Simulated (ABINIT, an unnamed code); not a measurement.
## Mo: heat capacity C_V against temperature, fitted and tested on a withheld row

System: Mo, 1 Mo in the cell, space group Im-3m. Cell as run: a = 2.695, b = 2.695, c = 2.695 Å, angles 109.5, 109.5, 109.5°, 1 atoms.

Method: DFT LDA, scalar-relativistic, plane waves, PseudoDojo norm-conserving pseudopotentials (ABINIT 10.8.3). Settings shared by all rows: cutoff 36 Ha, 16×16×16 k-mesh, nonlocal form spherical harmonics, Gaussian occupations, smearing width 0.01 Ha, 4×4×4 q-mesh, DOS mesh 20×20×20. The base run prints -0.61 GPa, mostly the error of a finite basis; the relaxation, with a smoothed and higher cutoff, had brought the cell to rest. These are harmonic frequencies at zero temperature: anharmonic shifts and linewidths and thermal expansion are left out. The cutoff lies under the value recommended for these files.

Harmonic thermodynamic functions per atom, summed over the density of states scaled to three modes an atom; melting is ignored.

The table, with one value held back:

| temperature (K) | heat capacity C_V (J/mol-atom/K) |
| --- | --- |
| 0 | 0.00 |
| 50 | 3.71 |
| 100 | 13.50 |
| 200 | 21.10 |
| 300 | 23.12 |
| 400 | 23.90 |
| 500 | ? |
| 600 | 24.47 |
| 700 | 24.60 |
| 800 | 24.68 |
| 900 | 24.73 |
| 1000 | 24.77 |

**Question.** Fit the rows given and predict the heat capacity C_V at temperature = 500 K.

**Law.** At high temperature the harmonic heat capacity approaches 3R as C_V = 3R (1 − Θ²/20T² + b/T⁴), a parabola in 1/T², with Θ the second-moment Debye temperature. Only rows above 0.85 × 3R are used. In symbols, C_V = c0 + c1 w + c2 w², w = 10⁴/T², with heat capacity C_V in J/mol-atom/K.

**Fit.** Least squares on 7 rows gives c0 = 24.9411, c1 = -17.0012 and c2 = 5.497.

| temperature (K) | w | computed | fit | computed − fit |
| --- | --- | --- | --- | --- |
| 300 | 0.11111 | 23.12 | 23.120 | 0.000 |
| 400 | 0.0625 | 23.90 | 23.900 | 0.000 |
| 600 | 0.027778 | 24.47 | 24.473 | -0.003 |
| 700 | 0.020408 | 24.60 | 24.596 | 0.004 |
| 800 | 0.015625 | 24.68 | 24.677 | 0.003 |
| 900 | 0.012346 | 24.73 | 24.732 | -0.002 |
| 1000 | 0.01 | 24.77 | 24.772 | -0.002 |

The intercept, 24.94, stands against 3R = 24.94 J/(mol K). From the linear term, Θ = √(−20 × 10⁴ c1 / c0) = 369 K.

**Prediction.** At temperature = 500 K, w = 0.04, so the law predicts 24.270 J/mol-atom/K. The computed value is 24.27 J/mol-atom/K, within one unit of its last digit of the prediction. The row lies between fitted rows, so this is an interpolation. The miss is of the size of the rounding of the printed values.

Measured cost of this study's runs, whether or not they are used above (ABINIT, LDA, Mo, 1 atom, k-mesh 16×16×16, cutoff 36 Ha), on shared hosts:

| run | q-mesh | hardware | wall time |
| --- | --- | --- | --- |
| single point | – | 4 MPI ranks of Arm Neoverse V2 | 14 s |
| phonons by linear response | 4×4×4 | 4 MPI ranks of Arm Neoverse V2 | 55 min |
| phonon density of states | 4×4×4 | 1 thread of Arm Neoverse V2 | 0.68 s |

Each time is that of one step. Some steps read the files of earlier runs, which need not all be listed here.

[Hosts, paths, dates, database ids (printed as entryN), source tags and the programs' standing remarks are cut or masked in the printed files.]
